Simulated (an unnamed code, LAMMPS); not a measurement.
# An extra electron or hole in glassy CaAl2Si2O8 (130 atoms)

Does an extra electron or hole in glassy CaAl2Si2O8 (130 atoms) stay spread out, or do the atoms trap it?

Program: the unnamed code. Level of theory: Kohn-Sham DFT, RPBE, PAW (set soft_2), plane waves. Results are calculated unless marked as measured.

## Step 1: Starting point

The cell holds 130 atoms: 20 Al, 10 Ca, 80 O and 20 Si. Its edges and angles: a = 11.949 Å, b = 11.949 Å, c = 11.949 Å, α = 90.0°, β = 90.0°, γ = 90.0°. 130 atoms (20 Al, 10 Ca, 80 O, 20 Si) placed at random at 2.71 g/cm³, melted at 4500 K for 20 ps at fixed volume with the Morse and Coulomb pair potential with partial charges (Pedone, Malavasi, Menziani, Cormack and Segre, J. Phys. Chem. B 110, 11780 (2006)). Quenched from 4500 K to 300 K at 10 K/ps and fixed volume, held 5 ps.

What the set-up can't give: The quench rate of 10 K/ps far exceeds what a furnace or splat quench reaches, so expect more defects and frozen-in strain than in a real sample. The starting topology of bonds comes from the classical model, and needn't be the one that DFT or experiment would give. Sampling is at Γ alone, for a cell whose shortest periodic width is 12 Å.

## Step 2: Single point at the start

The forces at the start show how far the geometry lies from a minimum of this functional.

Contents of input.yaml:

```yaml
crystal:
  lattice:
    - [11.9487, 0.0, 0.0]
    - [0.0, 11.9487, 0.0]
    - [0.0, 0.0, 11.9487]
  atoms:
    - { symbol: Al, position: [0.03769, 0.61544, 0.9625] }
    - { symbol: Al, position: [0.75068, 0.79723, 0.44807] }
    - { symbol: Al, position: [0.26026, 0.70404, 0.64716] }
    - { symbol: Al, position: [0.38646, 0.34289, 0.31949] }
    - { symbol: Al, position: [0.03226, 0.08632, 0.86286] }
    - { symbol: Al, position: [0.03139, 0.67626, 0.72256] }
    - { symbol: Al, position: [0.9132, 0.61026, 0.2076] }
    - { symbol: Al, position: [0.26379, 0.44104, 0.71245] }
    - { symbol: Al, position: [0.97813, 0.68902, 0.45241] }
    - { symbol: Al, position: [0.31801, 0.24438, 0.57383] }
    - { symbol: Al, position: [0.05637, 0.36768, 0.84661] }
    - { symbol: Al, position: [0.12794, 0.48839, 0.5355] }
    - { symbol: Al, position: [0.05564, 0.7944, 0.10375] }
    - { symbol: Al, position: [0.91693, 0.48452, 0.63702] }
    - { symbol: Al, position: [0.47319, 0.69872, 0.97032] }
    - { symbol: Al, position: [0.79163, 0.14383, 0.34326] }
    - { symbol: Al, position: [0.95361, 0.89687, 0.60057] }
    - { symbol: Al, position: [0.93204, 0.84892, 0.86688] }
    - { symbol: Al, position: [0.32863, 0.85152, 0.12434] }
    - { symbol: Al, position: [0.75589, 0.95626, 0.96501] }
    - { symbol: Ca, position: [0.50382, 0.65566, 0.31904] }
    - { symbol: Ca, position: [0.74461, 0.6394, 0.82559] }
    - { symbol: Ca, position: [0.06907, 0.00162, 0.3099] }
    - { symbol: Ca, position: [0.57405, 0.90684, 0.14813] }
    - { symbol: Ca, position: [0.54487, 0.43391, 0.01905] }
    - { symbol: Ca, position: [0.24104, 0.85523, 0.8818] }
    - { symbol: Ca, position: [0.38955, 0.02905, 0.28791] }
    - { symbol: Ca, position: [0.36304, 0.96324, 0.61338] }
    - { symbol: Ca, position: [0.58094, 0.27875, 0.52604] }
    - { symbol: Ca, position: [0.74017, 0.44055, 0.30762] }
    - { symbol: O, position: [0.04779, 0.45901, 0.73074] }
    - { symbol: O, position: [0.42341, 0.23968, 0.67884] }
    [... 92 atom lines left out ...]
    - { symbol: Si, position: [0.55387, 0.99206, 0.83905] }
    - { symbol: Si, position: [0.26673, 0.54147, 0.05868] }
    - { symbol: Si, position: [0.7616, 0.23184, 0.00566] }
    - { symbol: Si, position: [0.61174, 0.00764, 0.48579] }
    - { symbol: Si, position: [0.30492, 0.31407, 0.94045] }
    - { symbol: Si, position: [0.95957, 0.37501, 0.08896] }
kpoints:
  mp_grid: { grid: [1, 1, 1] }
hamiltonian:
  xc: rpbe
scf:
  occupations: { method: fixed }
output:
  forces: true
```

Command:

```
dft run input.yaml --threads 4 --pin off --max-ram 8192MiB --backend cpu --events-out ev --progress --plain --runs-dir out
```

Numbers of over 12 decimals in the logs are rounded to 6 here.

What it wrote:

```text
Engine: dft, x86_64-unknown-linux-gnu
Pseudopotentials: kind: paw
Pseudopotential: Al, paw, valence charge 3, recommended cutoff 420 eV (normal), Al.paw
Pseudopotential: Ca, paw, valence charge 10, recommended cutoff 420 eV (normal), Ca.paw
Pseudopotential: O, paw, valence charge 6, recommended cutoff 420 eV (normal), O.paw
Pseudopotential: Si, paw, valence charge 4, recommended cutoff 420 eV (normal), Si.paw
[... 5 lines on functional and potentials left out ...]
Crystal: 130 atoms, lattice volume = 1705.933 Å³
Basis set: ecut = 420 eV, 33371 PW (Γ), exchange–correlation on 160×160×160 points (8 copies of the dense FFT grid, shifted against one another)
Bands: 490, of which v1, the nominal top of the filled ones, is band 360 counted from 1 (359 counted from 0)
Symmetry: 1 space group operations
Space group: P1 (ITA 1), of the structure as read, at distance tolerance 1.2e-4 Å
k-points: 1
[... 13 lines on functional and potentials left out ...]
Initial density: superposition of atomic densities (neutral atoms: chi_scale 0, normalization atom), corrected by the library's trained network
Initial wavefunctions: pseudopotential atomic-orbital guess
Functional: x = rpbe, c = pbe(β = 0.066725)
SCF iter   1: F=—  HF=-87495.077979 eV  |F-HF|=—  |Δ(HF+E_count)|=         —  Δρ=4.47e-3  dr2=3.80e-1  ethr=1.77e-3  ⟨swp⟩=8.0  Hψ=1665  notcnv=0  defer=127
preconditioner: auto → Resta (q_TF=auto, 2.363 Å⁻¹)  ε∞=3.1  [insulator: Δε(μ)=3.631 eV  Ē_g=16.372 eV  n_scr=388 (ndim 8)  ℏωp=23.8 eV  f_vac=0.091  ε∞_Penn≈3.1]
SCF iter   2: F=—  HF=-87495.036923 eV  |F-HF|=—  |Δ(HF+E_count)|=   4.11e-2  Δρ=2.23e-3  dr2=5.22e-2  ethr=5.28e-5  ⟨swp⟩=4.0  Hψ=745  notcnv=0  defer=128
SCF iter   3: F=—  HF=-87495.043574 eV  |F-HF|=—  |Δ(HF+E_count)|=   6.65e-3  Δρ=9.17e-4  dr2=1.60e-2  ethr=7.25e-6  ⟨swp⟩=4.0  Hψ=613  notcnv=0  defer=110
automatic band count: iteration 3 solves 472 bands in place of 490: the levels show a gap, and the empty bands left out lie too high to hold charge; the band table lists the bands solved (type scf.n_extra_bands for more)
SCF iter   4: F=—  HF=-87495.047142 eV  |F-HF|=—  |Δ(HF+E_count)|=   3.57e-3  Δρ=2.75e-4  dr2=1.17e-3  ethr=2.22e-6  ⟨swp⟩=4.0  Hψ=615  notcnv=0  defer=110
SCF iter   5: F=—  HF=-87495.047586 eV  |F-HF|=—  |Δ(HF+E_count)|=   4.44e-4  Δρ=1.25e-4  dr2=2.44e-4  ethr=1.63e-7  ⟨swp⟩=2.0  Hψ=621  notcnv=0  defer=110
SCF iter   6: F=—  HF=-87495.047904 eV  |F-HF|=—  |Δ(HF+E_count)|=   3.18e-4  Δρ=4.67e-5  dr2=3.88e-5  ethr=3.39e-8  ⟨swp⟩=2.0  Hψ=612  notcnv=0  defer=110
SCF iter   7: F=—  HF=-87495.046924 eV  |F-HF|=—  |Δ(HF+E_count)|=   9.80e-4  Δρ=2.02e-5  dr2=6.02e-6  ethr=5.39e-9  ⟨swp⟩=2.0  Hψ=831  notcnv=0  defer=110
SCF iter   8: F=—  HF=-87495.046931 eV  |F-HF|=—  |Δ(HF+E_count)|=   6.76e-6  Δρ=7.51e-6  dr2=8.14e-7  ethr=8.37e-10  ⟨swp⟩=2.0  Hψ=619  notcnv=0  defer=110
SCF iter   9: F=—  HF=-87495.046933 eV  |F-HF|=—  |Δ(HF+E_count)|=   1.75e-6  Δρ=4.13e-6  dr2=2.29e-7  ethr=1.13e-10  ⟨swp⟩=2.0  Hψ=719  notcnv=0  defer=110
SCF iter  10: F=-87495.046933 eV  HF=-87495.046933 eV  |F-HF|=2.24e-8  |Δ(HF+E_count)|=   4.22e-8  Δρ=1.27e-6  dr2=2.45e-8  ethr=1.39e-11  ⟨swp⟩=4.0  Hψ=1418  notcnv=0
SCF 1 converged in 10 iterations: F = -87495.046933 eV  dr2 = 2.45e-8
  greatest PAW one-centre occupation: 0.995 electrons in one spin orbital (limit 2), on the Ca atom at site 23 (counted from 0), in its partial waves of l = 0
SCF converged after 10 iterations
Free energy (F): -87495.046933 eV
Harris-Foulkes:  -87495.046933 eV  (|F-HF|=2.24e-8)
Internal energy: -87495.046933 eV  (E = F + TS)
E sigma→0 (E₀):  -87495.046933 eV
Fermi energy:    4.755019 eV
--- Per-component energies (eV) ---
  E_band       = -3258.658889
  E_kinetic    = 18514.905626
  E_local      = -45069.743910  (includes V_loc(G=0)·N_el)
  E_nonlocal   = 5067.190497
  E_hartree    = 16385.816997
  E_xc         = -9315.188598
  E_vxc        = -10899.202328  (∫ρ·V_xc dr)
  E_paw        = -41161.827286  (= ΣΔE_a)
  E_vpaw       = -3643.643451  (= ΣTr[D̂ρ^β])
  E_aug_tail   = 0.201480  (compensation charges beyond the density's cutoff)
  E_ewald      = -31913.392332
  E_core_change = -3.009409  (= ΣΔE_core)
  E_smearing   = -0.000000  (= −TS)
  E_closure    = -0.000000  (closes the sum)
  Σ components = -87495.046933   (vs F -87495.046933, Δ=0.00e0)
--- Forces (eV/Å), atoms counted from 1 ---
  atom   1  Al    -1.56538290     0.13351988     0.37869551
  atom   2  Al     0.08121159     0.62305240     0.05812359
  atom   3  Al     2.78187690    -2.54208317    -3.54028376
  atom   4  Al    -0.61624777    -0.17073125     0.28569018
  atom   5  Al     0.71379199     1.93916093     1.52601970
  atom   6  Al    -0.06297584     0.72599351    -0.07922173
  atom   7  Al     0.21429060    -0.97933687    -1.32401253
  atom   8  Al     0.44980235     1.46627316    -0.71812888
  atom   9  Al     1.02967993     0.56120126    -0.31109087
  atom  10  Al    -1.41444917     0.42359762     0.38571707
  atom  11  Al     0.42508587    -0.55210458    -0.37449335
  atom  12  Al     0.71935208    -0.83646432     1.22479599
  atom  13  Al    -1.56974205    -0.70170991    -1.01911962
  atom  14  Al     1.43719248    -0.56097020     0.31499620
[...]
atom 129  Si    -1.06508815     1.43864081     1.04865493
  atom 130  Si    -0.23225597    -1.12099363    -1.68311887
  max |Σ_I F_I| component: 2.12e-4 eV/Å
```

Wall time 21 s (4 threads of Intel Xeon Platinum 8259CL at 2.50GHz (Skylake/Cascade Lake), shared host); peak memory 2.3 GiB.

Reading the cycles: dr2 is the Hartree energy of the density residual (eV), the measure of convergence; HF is the Harris–Foulkes estimate of the energy, which meets the free energy F at convergence.

The r.m.s. force at the start is 1.2 eV/Å.

## Step 3: Relaxation

The atoms are relaxed in the fixed cell, aiming at the force tolerance of the input.

Contents of input.yaml:

```yaml
crystal:
  lattice:
    - [11.9487, 0.0, 0.0]
    - [0.0, 11.9487, 0.0]
    - [0.0, 0.0, 11.9487]
  atoms:
    [... the 130 atom lines of step 2 ...]
kpoints:
  mp_grid: { grid: [1, 1, 1] }
hamiltonian:
  xc: rpbe
scf:
  occupations: { method: fixed }
output:
  forces: true
relax:
  f_tol: 0.05
  max_steps: 120
```

What it wrote:

```text
[...]
Crystal: 130 atoms, lattice volume = 1705.933 Å³
Basis set: ecut = 420 eV, 33371 PW (Γ), exchange–correlation on 160×160×160 points (8 copies of the dense FFT grid, shifted against one another)
Bands: 490, of which v1, the nominal top of the filled ones, is band 360 counted from 1 (359 counted from 0)
Symmetry: 1 space group operations
[...]
k-points: 1
[...]
SCF iter   1: F=—  HF=-87495.077993 eV  |F-HF|=—  |Δ(HF+E_count)|=         —  Δρ=4.47e-3  dr2=3.80e-1  ethr=1.77e-3  ⟨swp⟩=8.0  Hψ=1665  notcnv=0  defer=127
[...]
SCF iter   7: F=-87495.046929 eV  HF=-87495.046925 eV  |F-HF|=4.57e-6  |Δ(HF+E_count)|=   4.68e-5  Δρ=1.79e-5  dr2=5.54e-6  ethr=5.46e-9  ⟨swp⟩=3.0  Hψ=1186  notcnv=0
SCF 1 converged in 7 iterations: F = -87495.046929 eV  dr2 = 5.54e-6
[...]
relax step   1: F+E_penalty+E_count = -87495.04692937 eV  Δ(F+E_penalty+E_count) = +0.000e0 eV  max|allowed force component| = 5.347e0 eV/Å  Δτ_max = 0.0000 Å  (7 SCF iters, dr2 threshold 6.25e-5 eV, accepted)
[... from here on, the SCF cycles and remarks between the steps are left out ...]
relax step   2: F+E_penalty+E_count = -87500.85074114 eV  Δ(F+E_penalty+E_count) = -5.804e0 eV  max|allowed force component| = 2.604e0 eV/Å  Δτ_max = 0.1969 Å  (7 SCF iters, dr2 threshold 1.00e-4 eV, accepted)
relax step   3: F+E_penalty+E_count = -87504.35623813 eV  Δ(F+E_penalty+E_count) = -3.505e0 eV  max|allowed force component| = 1.101e0 eV/Å  Δτ_max = 0.2000 Å  (7 SCF iters, dr2 threshold 1.00e-4 eV, accepted)
relax step   4: F+E_penalty+E_count = -87505.16473977 eV  Δ(F+E_penalty+E_count) = -8.085e-1 eV  max|allowed force component| = 6.084e-1 eV/Å  Δτ_max = 0.2000 Å  (7 SCF iters, dr2 threshold 1.00e-4 eV, accepted)
relax step   5: F+E_penalty+E_count = -87505.50410177 eV  Δ(F+E_penalty+E_count) = -3.394e-1 eV  max|allowed force component| = 5.501e-1 eV/Å  Δτ_max = 0.2000 Å  (7 SCF iters, dr2 threshold 6.62e-5 eV, accepted)
relax step   6: F+E_penalty+E_count = -87505.65595707 eV  Δ(F+E_penalty+E_count) = -1.519e-1 eV  max|allowed force component| = 3.689e-1 eV/Å  Δτ_max = 0.2000 Å  (7 SCF iters, dr2 threshold 9.24e-5 eV, accepted)
relax step   7: F+E_penalty+E_count = -87505.65248158 eV  Δ(F+E_penalty+E_count) = +3.475e-3 eV  max|allowed force component| = 3.039e-1 eV/Å  Δτ_max = 0.2000 Å  (7 SCF iters, dr2 threshold 6.12e-5 eV, rejected (line search))
relax step   8: F+E_penalty+E_count = -87505.71458502 eV  Δ(F+E_penalty+E_count) = -5.863e-2 eV  max|allowed force component| = 9.666e-2 eV/Å  Δτ_max = 0.1000 Å  (9 SCF iters, accepted)
relax step   9: F+E_penalty+E_count = -87505.70120702 eV  Δ(F+E_penalty+E_count) = +1.338e-2 eV  max|allowed force component| = 1.413e-1 eV/Å  Δτ_max = 0.1000 Å  (9 SCF iters, rejected (line search))
relax step  10: F+E_penalty+E_count = -87505.72652444 eV  Δ(F+E_penalty+E_count) = -1.194e-2 eV  max|allowed force component| = 5.884e-2 eV/Å  Δτ_max = 0.0287 Å  (9 SCF iters, accepted)
relax step  11: F+E_penalty+E_count = -87505.72852469 eV  Δ(F+E_penalty+E_count) = -2.000e-3 eV  max|allowed force component| = 8.638e-2 eV/Å  Δτ_max = 0.0500 Å  (9 SCF iters, accepted)
relax step  12: F+E_penalty+E_count = -87505.73160524 eV  Δ(F+E_penalty+E_count) = -3.081e-3 eV  max|allowed force component| = 6.454e-2 eV/Å  Δτ_max = 0.0172 Å  (6 SCF iters, dr2 threshold 2.76e-6 eV, accepted)
relax step  13: F+E_penalty+E_count = -87505.73997512 eV  Δ(F+E_penalty+E_count) = -8.370e-3 eV  max|allowed force component| = 7.834e-2 eV/Å  Δτ_max = 0.1125 Å  (10 SCF iters, accepted)
relax step  14: F+E_penalty+E_count = -87505.73849427 eV  Δ(F+E_penalty+E_count) = +1.481e-3 eV  max|allowed force component| = 1.883e-1 eV/Å  Δτ_max = 0.1605 Å  (8 SCF iters, dr2 threshold 3.43e-6 eV, rejected (line search))
relax step  15: F+E_penalty+E_count = -87505.75735267 eV  Δ(F+E_penalty+E_count) = -1.738e-2 eV  max|allowed force component| = 5.304e-2 eV/Å  Δτ_max = 0.0802 Å  (9 SCF iters, accepted)
relax step  16: F+E_penalty+E_count = -87505.76783673 eV  Δ(F+E_penalty+E_count) = -1.048e-2 eV  max|allowed force component| = 7.334e-2 eV/Å  Δτ_max = 0.0821 Å  (9 SCF iters, accepted)
relax step  17: F+E_penalty+E_count = -87505.76931530 eV  Δ(F+E_penalty+E_count) = -1.479e-3 eV  max|allowed force component| = 8.751e-2 eV/Å  Δτ_max = 0.0376 Å  (8 SCF iters, accepted)
relax step  18: F+E_penalty+E_count = -87505.76842467 eV  Δ(F+E_penalty+E_count) = +8.906e-4 eV  max|allowed force component| = 8.301e-2 eV/Å  Δτ_max = 0.0635 Å  (7 SCF iters, dr2 threshold 7.66e-6 eV, rejected (line search))
relax step  19: F+E_penalty+E_count = -87505.77448630 eV  Δ(F+E_penalty+E_count) = -5.171e-3 eV  max|allowed force component| = 4.809e-2 eV/Å  Δτ_max = 0.0305 Å  (8 SCF iters, accepted)
SCF converged after 8 iterations
Free energy (F): -87505.774486 eV
[...]
Internal energy: -87505.774486 eV  (E = F + TS)
E sigma→0 (E₀):  -87505.774486 eV
Fermi energy:    4.318067 eV
[...]
Σ components = -87505.774486   (vs F -87505.774486, Δ=0.00e0)
--- Forces (eV/Å), atoms counted from 1 ---
  atom   1  Al     0.01141462     0.00151912     0.01686078
  atom   2  Al     0.01055947    -0.00818192    -0.00431842
  atom   3  Al     0.01501888     0.02619082     0.01000855
  atom   4  Al     0.01978776     0.01104505    -0.00072218
[...]
atom 130  Si    -0.02024040     0.01098947     0.01274775
  max |Σ_I F_I| component: 6.78e-5 eV/Å
--- Relaxed structure (19 steps of the walk, 15 accepted, 0 SCFs on fresh bases) ---
  F+E_penalty+E_count = -87505.77448630 eV   max|allowed force component| = 4.809e-2 eV/Å
  atoms:
    - { symbol: Al, position: [0.045913, 0.595696, 0.961524] }
    - { symbol: Al, position: [0.741584, 0.796262, 0.433301] }
    - { symbol: Al, position: [0.271858, 0.681768, 0.648371] }
    - { symbol: Al, position: [0.387527, 0.339394, 0.325702] }
[...]
- { symbol: Si, position: [0.961169, 0.374196, 0.088540] }
```

It took 4.7 min on 4 threads; peak memory 2.3 GiB; 17 min of CPU time.

The relaxation converged after 19 steps, 10.7 eV below its start, with a largest force component of 0.048 eV/Å.

(Continued in part 2 of 4.)

[Logs are printed without paths, hosts, clocks, repeated set-up lines and the standing remarks that a program may print on its own settings, such as how far it seeks lower states.]

[Hosts, paths, dates, database ids (printed as entryN), source tags and the programs' standing remarks are cut or masked in the printed files.]
